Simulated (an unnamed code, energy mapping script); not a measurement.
# Spin model of TlCrO2 from collinear orders, part 2 of 2

How strongly do the moments of TlCrO2 couple under PBE+U (5.6 eV)? The plan is to run several orders and fit a Heisenberg model.

PBE with U = 5.6 eV on Cr d, ortho-atomic projectors; plane waves, U on orthogonalised atomic orbitals unless named otherwise, collinear spin, no spin–orbit coupling.

So far. Step 4 (Run 2 (compensated +−; cell A, 8 atoms)): The run ends antiferromagnetic, 16.38 meV a magnetic atom above the parallel order of its cell. Step 5 (Run 3 (parallel; cell B, 12 atoms)): The run ends ferromagnetic. For each magnetic atom its energy differs from the parallel run of the first cell by 0.13 meV, an error that one common reference would have brought in.

## Step 6: Run 4 (uncompensated ++−; cell B, 12 atoms)

This order reverses 2.67 of the 6 neighbours at 3.07 Å, 4 of the 6 neighbours at 5.31 Å and 0 of the 2 neighbours at 6.39 Å, counted for an average magnetic atom.

The input, input.yaml:

```yaml
crystal:
  lattice:
    - [-3.067179201, 2.45e-07, 0.0]
    - [0.0, 0.0, -6.394272888]
    - [1.533588963, -7.968765439, 0.0]
  atoms:
    - { symbol: Cr, position: [0.333333333, 0.5, 0.666666667], spin: 3.0 }
    - { symbol: Cr, position: [0.666666667, 0.5, 0.333333333], spin: 3.0 }
    - { symbol: Cr, position: [0.0, 0.5, 0.0], spin: -3.0 }
    - { symbol: Tl, position: [0.333333333, 0.0, 0.666666667] }
    - { symbol: Tl, position: [0.666666667, 0.0, 0.333333333] }
    - { symbol: Tl, position: [0.0, 0.0, 0.0] }
    - { symbol: O, position: [0.777777777, 0.345809529, 0.555555556] }
    - { symbol: O, position: [0.111111111, 0.345809529, 0.222222222] }
    - { symbol: O, position: [0.444444444, 0.345809529, 0.888888889] }
    - { symbol: O, position: [0.222222223, 0.654190471, 0.444444444] }
    - { symbol: O, position: [0.555555556, 0.654190471, 0.111111111] }
    - { symbol: O, position: [0.888888889, 0.654190471, 0.777777778] }
magnetization:
  spin_polarized: true
kpoints:
  mp_grid: { grid: [10, 5, 10] }
hamiltonian:
  xc: pbe
  hubbard:
    sites:
      - { species: Cr, l: d, u_eff: 5.6 }
      - { site: 0, l: d, u_eff: 5.6, starting_ns: [{ spin: up, occupation_matrix: cr1_major }, { spin: down, occupation_matrix: cr1_minor }] }
      - { site: 1, l: d, u_eff: 5.6, starting_ns: [{ spin: up, occupation_matrix: cr1_major }, { spin: down, occupation_matrix: cr1_minor }] }
      - { site: 2, l: d, u_eff: 5.6, starting_ns: [{ spin: up, occupation_matrix: cr1_minor }, { spin: down, occupation_matrix: cr1_major }] }
    projectors: ortho-atomic
    occupation_matrices:
      cr1_major:
        matrix:
          - [0.987, 0.0, 0.0, 0.0, 0.0]
          - [0.0, 0.61, 0.0, 0.0, 0.315]
          - [0.0, 0.0, 0.61, 0.315, 0.0]
          - [0.0, 0.0, 0.315, 0.724, 0.0]
          - [0.0, 0.315, 0.0, 0.0, 0.724]
      cr1_minor:
        matrix:
          - [0.061, 0.0, 0.0, 0.0, 0.0]
          - [0.0, 0.146, 0.0, 0.0, -0.074]
          - [0.0, 0.0, 0.146, -0.074, 0.0]
          - [0.0, 0.0, -0.074, 0.132, 0.0]
          - [0.0, -0.074, 0.0, 0.0, 0.132]
scf:
  occupations: { method: fermi_dirac, width: 0.05 }
output:
  eigenvalues: true
```

On the command line:

```bash
> dft run input.yaml --threads 4 --pin off --max-ram 8192MiB --backend cpu --events-out ev --progress --plain --runs-dir out
```

Numbers of over 12 decimals in the logs are rounded to 6 here.

What it wrote:

```text
[...]
Crystal: 12 atoms, lattice volume = 156.286 Å³
Basis set: ecut = 420 eV, 3071 PW (Γ)
Bands: 76, of which v1, the nominal top of the filled ones, is band 59 counted from 1 (58 counted from 0)
Symmetry: 4 space group operations
[...]
k-points: 141 of 500
[...]
Starting moments: Σ|m| = 9 μB on 3 of 12 sites
[...]
k-point 1 ↑: bands = [... 55 lower, 10.3190, 10.3222, 10.3774, 10.7309, 10.9579, 14.1492, 14.2508, 14.8314, ... 13 higher]
  k-point 2 ↑: bands = [... 55 lower, 10.2611, 10.3021, 10.3952, 10.6710, 11.0715, 13.3330, 14.2102, 14.8223, ... 13 higher]
  k-point 140 ↓: bands = [... 55 lower, 10.1060, 10.4669, 11.6367, 12.7862, 13.5983, 14.7930, 14.8742, 15.8852, ... 13 higher]
Occupation matrices written to <dir>
[key lines of the parts left out:]
SCF converged after 15 iterations
Magnetization: 2.9986 μB (59.9993 up, 57.0007 down)
Free energy (F): -47861.912550 eV
Fermi energy:    11.437233 eV
```

The job ended after 93 s (4 threads of Arm Neoverse V1, shared host; peak memory 2.7 GiB; 6.1 min of CPU time).

The run ends ferrimagnetic, 8.87 meV a magnetic atom above the parallel order of its cell.

## Step 7: Parallel start in cell C (8 atoms)

A new cell needs its own zero of energy.

The input, input.yaml:

```yaml
crystal:
  lattice:
    - [3.067179201, -2.45e-07, 0.0]
    - [-1.533589388, 2.656255228, 0.0]
    - [0.0, 0.0, 12.788545776]
  atoms:
    - { symbol: Cr, position: [0.0, 0.0, 0.25], spin: 3.0 }
    - { symbol: Cr, position: [0.0, 0.0, 0.75], spin: 3.0 }
    - { symbol: Tl, position: [0.0, 0.0, 0.0] }
    - { symbol: Tl, position: [0.0, 0.0, 0.5] }
    - { symbol: O, position: [0.666666667, 0.333333333, 0.327095236] }
    - { symbol: O, position: [0.666666667, 0.333333333, 0.827095236] }
    - { symbol: O, position: [0.333333333, 0.666666667, 0.172904764] }
    - { symbol: O, position: [0.333333333, 0.666666667, 0.672904764] }
magnetization:
  spin_polarized: true
kpoints:
  mp_grid: { grid: [12, 12, 3] }
hamiltonian:
  xc: pbe
  hubbard:
    sites:
      - { species: Cr, l: d, u_eff: 5.6 }
      - { site: 0, l: d, u_eff: 5.6, starting_ns: [{ spin: up, occupation_matrix: cr1_major }, { spin: down, occupation_matrix: cr1_minor }] }
      - { site: 1, l: d, u_eff: 5.6, starting_ns: [{ spin: up, occupation_matrix: cr1_major }, { spin: down, occupation_matrix: cr1_minor }] }
    projectors: ortho-atomic
    occupation_matrices:
      cr1_major:
        matrix:
          - [0.987, 0.0, 0.0, 0.0, 0.0]
          - [0.0, 0.61, 0.0, 0.0, 0.315]
          - [0.0, 0.0, 0.61, 0.315, 0.0]
          - [0.0, 0.0, 0.315, 0.724, 0.0]
          - [0.0, 0.315, 0.0, 0.0, 0.724]
      cr1_minor:
        matrix:
          - [0.061, 0.0, 0.0, 0.0, 0.0]
          - [0.0, 0.146, 0.0, 0.0, -0.074]
          - [0.0, 0.0, 0.146, -0.074, 0.0]
          - [0.0, 0.0, -0.074, 0.132, 0.0]
          - [0.0, -0.074, 0.0, 0.0, 0.132]
scf:
  occupations: { method: fermi_dirac, width: 0.05 }
output:
  eigenvalues: true
```

What it wrote:

```text
[...]
Crystal: 8 atoms, lattice volume = 104.191 Å³
Basis set: ecut = 420 eV, 2047 PW (Γ)
Bands: 51, of which v1, the nominal top of the filled ones, is band 39 counted from 1 (38 counted from 0)
Symmetry: 24 space group operations
[...]
k-points: 50 of 432
[...]
Starting moments: Σ|m| = 6 μB on 2 of 8 sites
[...]
k-point 1 ↑: bands = [... 35 lower, 10.1893, 10.4198, 10.4198, 10.4391, 10.4391, 10.9648, 11.0134, 14.5198, ... 8 higher]
  k-point 2 ↑: bands = [... 35 lower, 10.0862, 10.1041, 10.4672, 10.5050, 10.6166, 11.1665, 11.1710, 14.4308, ... 8 higher]
  k-point 49 ↓: bands = [... 35 lower, 10.8699, 13.7127, 13.7127, 13.7283, 13.7283, 16.1550, 16.5409, 16.8188, ... 8 higher]
Occupation matrices written to <dir>
[key lines of the parts left out:]
SCF converged after 15 iterations
Magnetization: 5.9864 μB (41.9932 up, 36.0068 down)
Free energy (F): -31907.960810 eV
Fermi energy:    11.429589 eV
```

Run time: 15 s. Hardware: 4 threads; peak memory 0.78 GiB.

The run ends ferromagnetic. For each magnetic atom its energy differs from the parallel run of the first cell by -0.15 meV, an error that one common reference would have brought in.

## Step 8: Run 6 (compensated +−; cell C, 8 atoms)

This order reverses 0 of the 6 neighbours at 3.07 Å, 0 of the 6 neighbours at 5.31 Å and 2 of the 2 neighbours at 6.39 Å, counted for an average magnetic atom.

Changes to input.yaml since step 7:

```diff
@@ -7,3 +7,3 @@
     - { symbol: Cr, position: [0.0, 0.0, 0.25], spin: 3.0 }
-    - { symbol: Cr, position: [0.0, 0.0, 0.75], spin: 3.0 }
+    - { symbol: Cr, position: [0.0, 0.0, 0.75], spin: -3.0 }
     - { symbol: Tl, position: [0.0, 0.0, 0.0] }
@@ -24,3 +24,3 @@
       - { site: 0, l: d, u_eff: 5.6, starting_ns: [{ spin: up, occupation_matrix: cr1_major }, { spin: down, occupation_matrix: cr1_minor }] }
-      - { site: 1, l: d, u_eff: 5.6, starting_ns: [{ spin: up, occupation_matrix: cr1_major }, { spin: down, occupation_matrix: cr1_minor }] }
+      - { site: 1, l: d, u_eff: 5.6, starting_ns: [{ spin: up, occupation_matrix: cr1_minor }, { spin: down, occupation_matrix: cr1_major }] }
     projectors: ortho-atomic
```

What it wrote:

```text
[...]
Crystal: 8 atoms, lattice volume = 104.191 Å³
Basis set: ecut = 420 eV, 2047 PW (Γ)
Bands: 51, of which v1, the nominal top of the filled ones, is band 39 counted from 1 (38 counted from 0)
Symmetry: 12 space group operations
[...]
k-points: 50 of 432
[...]
Starting moments: Σ|m| = 6 μB on 2 of 8 sites
[...]
k-point 1 ↑: bands = [... 35 lower, 10.4313, 10.4313, 10.5002, 10.9762, 14.5880, 15.3098, 15.4597, 15.4597, ... 8 higher]
  k-point 2 ↑: bands = [... 35 lower, 10.2189, 10.4885, 10.9617, 11.1080, 14.5114, 15.0340, 15.4284, 15.9238, ... 8 higher]
  k-point 49 ↓: bands = [... 35 lower, 10.2273, 10.2273, 10.5747, 10.9091, 13.4888, 13.4888, 13.7526, 13.7526, ... 8 higher]
Occupation matrices written to <dir>
[key lines of the parts left out:]
SCF converged after 14 iterations
Magnetization: 0.0000 μB (39.0000 up, 39.0000 down)
Free energy (F): -31907.965964 eV
Fermi energy:    11.436750 eV
```

Elapsed: 7 s, on 4 threads; peak memory 0.76 GiB.

The run ends antiferromagnetic, 2.92 meV a magnetic atom below the parallel order of its cell.

## Step 9: Parallel start in cell D (8 atoms)

The parallel order again, as the reference for this cell.

This run holds the same structure in another cell (b 3.067 → 5.313 Å, c 12.789 → 6.394 Å, γ 120.0 → 90.0°).

The input, input.yaml:

```yaml
crystal:
  lattice:
    - [3.067179201, -2.45e-07, 0.0]
    - [4.25e-07, 5.312510211, 0.0]
    - [0.0, 0.0, 6.394272888]
  atoms:
    - { symbol: Cr, position: [0.0, 0.0, 0.5], spin: 3.0 }
    - { symbol: Cr, position: [0.5, 0.5, 0.5], spin: 3.0 }
    - { symbol: Tl, position: [0.0, 0.0, 0.0] }
    - { symbol: Tl, position: [0.5, 0.5, 0.0] }
    - { symbol: O, position: [0.500000001, 0.166666666, 0.654190471] }
    - { symbol: O, position: [0.0, 0.666666667, 0.654190471] }
    - { symbol: O, position: [0.0, 0.333333334, 0.345809529] }
    - { symbol: O, position: [0.5, 0.833333333, 0.345809529] }
magnetization:
  spin_polarized: true
kpoints:
  mp_grid: { grid: [10, 6, 5] }
hamiltonian:
  xc: pbe
  hubbard:
    sites:
      - { species: Cr, l: d, u_eff: 5.6 }
      - { site: 0, l: d, u_eff: 5.6, starting_ns: [{ spin: up, occupation_matrix: cr1_major }, { spin: down, occupation_matrix: cr1_minor }] }
      - { site: 1, l: d, u_eff: 5.6, starting_ns: [{ spin: up, occupation_matrix: cr1_major }, { spin: down, occupation_matrix: cr1_minor }] }
    projectors: ortho-atomic
    occupation_matrices:
      cr1_major:
        matrix:
          - [0.987, 0.0, 0.0, 0.0, 0.0]
          - [0.0, 0.61, 0.0, 0.0, 0.315]
          - [0.0, 0.0, 0.61, 0.315, 0.0]
          - [0.0, 0.0, 0.315, 0.724, 0.0]
          - [0.0, 0.315, 0.0, 0.0, 0.724]
      cr1_minor:
        matrix:
          - [0.061, 0.0, 0.0, 0.0, 0.0]
          - [0.0, 0.146, 0.0, 0.0, -0.074]
          - [0.0, 0.0, 0.146, -0.074, 0.0]
          - [0.0, 0.0, -0.074, 0.132, 0.0]
          - [0.0, -0.074, 0.0, 0.0, 0.132]
scf:
  occupations: { method: fermi_dirac, width: 0.05 }
output:
  eigenvalues: true
```

What it wrote:

```text
[...]
Crystal: 8 atoms, lattice volume = 104.191 Å³
Basis set: ecut = 420 eV, 2039 PW (Γ)
Bands: 51, of which v1, the nominal top of the filled ones, is band 39 counted from 1 (38 counted from 0)
Symmetry: 8 space group operations
[...]
k-points: 96 of 300
[...]
Starting moments: Σ|m| = 6 μB on 2 of 8 sites
[...]
k-point 1 ↑: bands = [... 35 lower, 9.2539, 9.5236, 10.1646, 10.2663, 10.4225, 10.4225, 10.9662, 11.8566, ... 8 higher]
  k-point 2 ↑: bands = [... 35 lower, 9.5088, 9.7718, 10.0760, 10.4013, 10.4438, 10.4438, 11.0740, 11.7038, ... 8 higher]
  k-point 95 ↓: bands = [... 35 lower, 9.9991, 11.4378, 11.4378, 15.6792, 15.6792, 16.8970, 16.8970, 16.8989, ... 8 higher]
Occupation matrices written to <dir>
[key lines of the parts left out:]
SCF converged after 14 iterations
Magnetization: 5.9835 μB (41.9917 up, 36.0083 down)
Free energy (F): -31907.960294 eV
Fermi energy:    11.418449 eV
```

Run time: 24 s. Hardware: 4 threads; peak memory 1.1 GiB; 92 s of CPU time.

The run ends ferromagnetic. For each magnetic atom its energy differs from the parallel run of the first cell by 0.28 meV, an error that one common reference would have brought in.

## Step 10: Compensated +− start in cell D (8 atoms)

This order reverses 4 of the 6 neighbours at 3.07 Å, 4 of the 6 neighbours at 5.31 Å and 0 of the 2 neighbours at 6.39 Å, counted for an average magnetic atom.

Changes to input.yaml since step 9:

```diff
@@ -7,3 +7,3 @@
     - { symbol: Cr, position: [0.0, 0.0, 0.5], spin: 3.0 }
-    - { symbol: Cr, position: [0.5, 0.5, 0.5], spin: 3.0 }
+    - { symbol: Cr, position: [0.5, 0.5, 0.5], spin: -3.0 }
     - { symbol: Tl, position: [0.0, 0.0, 0.0] }
@@ -24,3 +24,3 @@
       - { site: 0, l: d, u_eff: 5.6, starting_ns: [{ spin: up, occupation_matrix: cr1_major }, { spin: down, occupation_matrix: cr1_minor }] }
-      - { site: 1, l: d, u_eff: 5.6, starting_ns: [{ spin: up, occupation_matrix: cr1_major }, { spin: down, occupation_matrix: cr1_minor }] }
+      - { site: 1, l: d, u_eff: 5.6, starting_ns: [{ spin: up, occupation_matrix: cr1_minor }, { spin: down, occupation_matrix: cr1_major }] }
     projectors: ortho-atomic
```

What it wrote:

```text
[...]
Crystal: 8 atoms, lattice volume = 104.191 Å³
Basis set: ecut = 420 eV, 2039 PW (Γ)
Bands: 51, of which v1, the nominal top of the filled ones, is band 39 counted from 1 (38 counted from 0)
Symmetry: 4 space group operations
[...]
k-points: 96 of 300
[...]
Starting moments: Σ|m| = 6 μB on 2 of 8 sites
[...]
k-point 1 ↑: bands = [... 35 lower, 10.2796, 10.3594, 10.3608, 10.4963, 11.8418, 15.0643, 15.1748, 15.2242, ... 8 higher]
  k-point 2 ↑: bands = [... 35 lower, 10.0232, 10.3808, 10.3820, 10.9696, 11.6002, 14.3485, 14.9984, 15.1992, ... 8 higher]
  k-point 95 ↓: bands = [... 35 lower, 9.7856, 9.7885, 10.0234, 10.0374, 11.6645, 11.6752, 14.6501, 15.0137, ... 8 higher]
Occupation matrices written to <dir>
[key lines of the parts left out:]
SCF converged after 14 iterations
Magnetization: 0.0000 μB (39.0000 up, 39.0000 down)
Free energy (F): -31907.928285 eV
Fermi energy:    11.391742 eV
```

Wall time 12 s (4 threads); peak memory 1 GiB.

The run ends antiferromagnetic, 15.40 meV a magnetic atom above the parallel order of its cell.

## Step 11: From energies to couplings

Each energy difference is a sum of couplings weighted by the pairs that the order reverses. A few near shells are fitted to the differences by least squares. Energies are those extrapolated to zero occupation width, not the free energies F.

The orders that converged (zero: parallel moments in the same cell):

| order | atoms | energy (meV a magnetic atom) | moments (μB) | moments kept as typed | opposed neighbours at 3.07, 5.31, 6.39 Å |
| --- | --- | --- | --- | --- | --- |
| parallel in cell A | 8 | 0.00 | 2.57 | yes | 0, 0, 0 |
| compensated +− in cell A | 8 | 16.38 | 2.54 | yes | 4, 4, 2 |
| parallel in cell B | 12 | 0.00 | 2.57 | yes | 0, 0, 0 |
| uncompensated ++− in cell B | 12 | 8.87 | 2.54 to 2.55 | yes | 2.67, 4, 0 |
| parallel in cell C | 8 | 0.00 | 2.57 | yes | 0, 0, 0 |
| compensated +− in cell C | 8 | -2.92 | 2.57 | yes | 0, 0, 2 |
| parallel in cell D | 8 | 0.00 | 2.57 | yes | 0, 0, 0 |
| compensated +− in cell D | 8 | 15.40 | 2.54 | yes | 4, 4, 0 |

The Heisenberg fit (each pair counts twice, positive J is ferromagnetic):

| pair | distance (Å) | neighbours | J (meV) |
| --- | --- | --- | --- |
| Cr–Cr | 3.07 | 6 | 2.94 |
| Cr–Cr | 5.31 | 6 | -0.850 |
| Cr–Cr | 6.39 | 2 | -0.404 |

These orders cannot tell some unfitted shells from fitted ones: the value at 3.07 Å holds J(3.07) − 2 J(6.13) + 2 J(8.11) − 4 J(8.86), the value at 5.31 Å holds J(5.31) + 2 J(6.13) + 4 J(8.86) and the value at 6.39 Å holds J(6.39) + 6 J(8.86); other unfitted shells add to the values wholly or in part. No temperature is drawn.

Adding the shell at 7.09 Å gives 2.7, -0.52, 0.0030 and -0.12 meV, an exact solve that tests nothing.

## Step 12: Against another level

The first set of orders, under PBE+U (0.7 eV), took 27 min of CPU time summed over its finished orders (seed run apart), these 22 min.

| quantity | this set | first set |
| --- | --- | --- |
| J at 3.07 Å, meV | 2.94 | 1.66 |
| J at 5.31 Å, meV | -0.850 | -1.23 |
| J at 6.39 Å, meV | -0.404 | 0.477 |

The coupling that led in the first set goes from 1.66 to 2.94 meV.

## Step 13: Summary of results

- lowest order tried: compensated +− in cell C
- largest fitted value (a combination of shells), Cr–Cr at 3.07 Å: 2.94 meV

Of the orders tried, TlCrO2 prefers the order “compensated +− in cell C” under PBE+U (5.6 eV), with 0 of 6 neighbours at 3.07 Å, 0 of 6 neighbours at 5.31 Å and 2 of 2 neighbours at 6.39 Å opposed. The coupling at 3.07 Å is 1.8 times that of the first set, at 0.80 times the CPU time. The largest fitted value is 2.9 meV, at 3.07 Å. It is a combination of shells that these orders cannot split, so neither its size nor its sign can be laid on that pair alone. The orders also reverse pairs at 6.13 and 7.09 Å, which are not fitted, so the fitted values hold their part too. With 4 differences for 3 couplings the fit misses by 1.3 meV at most, which is not small: farther shells, terms beyond the Heisenberg form or the mesh can cause that. In the fitted orders moments change by up to 1.3 % against the parallel run of the same cell, so their size stays put. With a near shell that the orders cannot separate, no temperature is given.

[Logs and program files are shortened in this print: banners, set-up blocks, solver, clock and traceback lines can be left out without a mark of their own.]

[Logs are printed without paths, hosts, clocks, repeated set-up lines and the standing remarks that a program may print on its own settings, such as how far it seeks lower states.]

[Hosts, paths, dates, database ids (printed as entryN), source tags and the programs' standing remarks are cut or masked in the printed files.]

[Where a cell is said to come from a database of computed structures, the database is the Materials Project.]
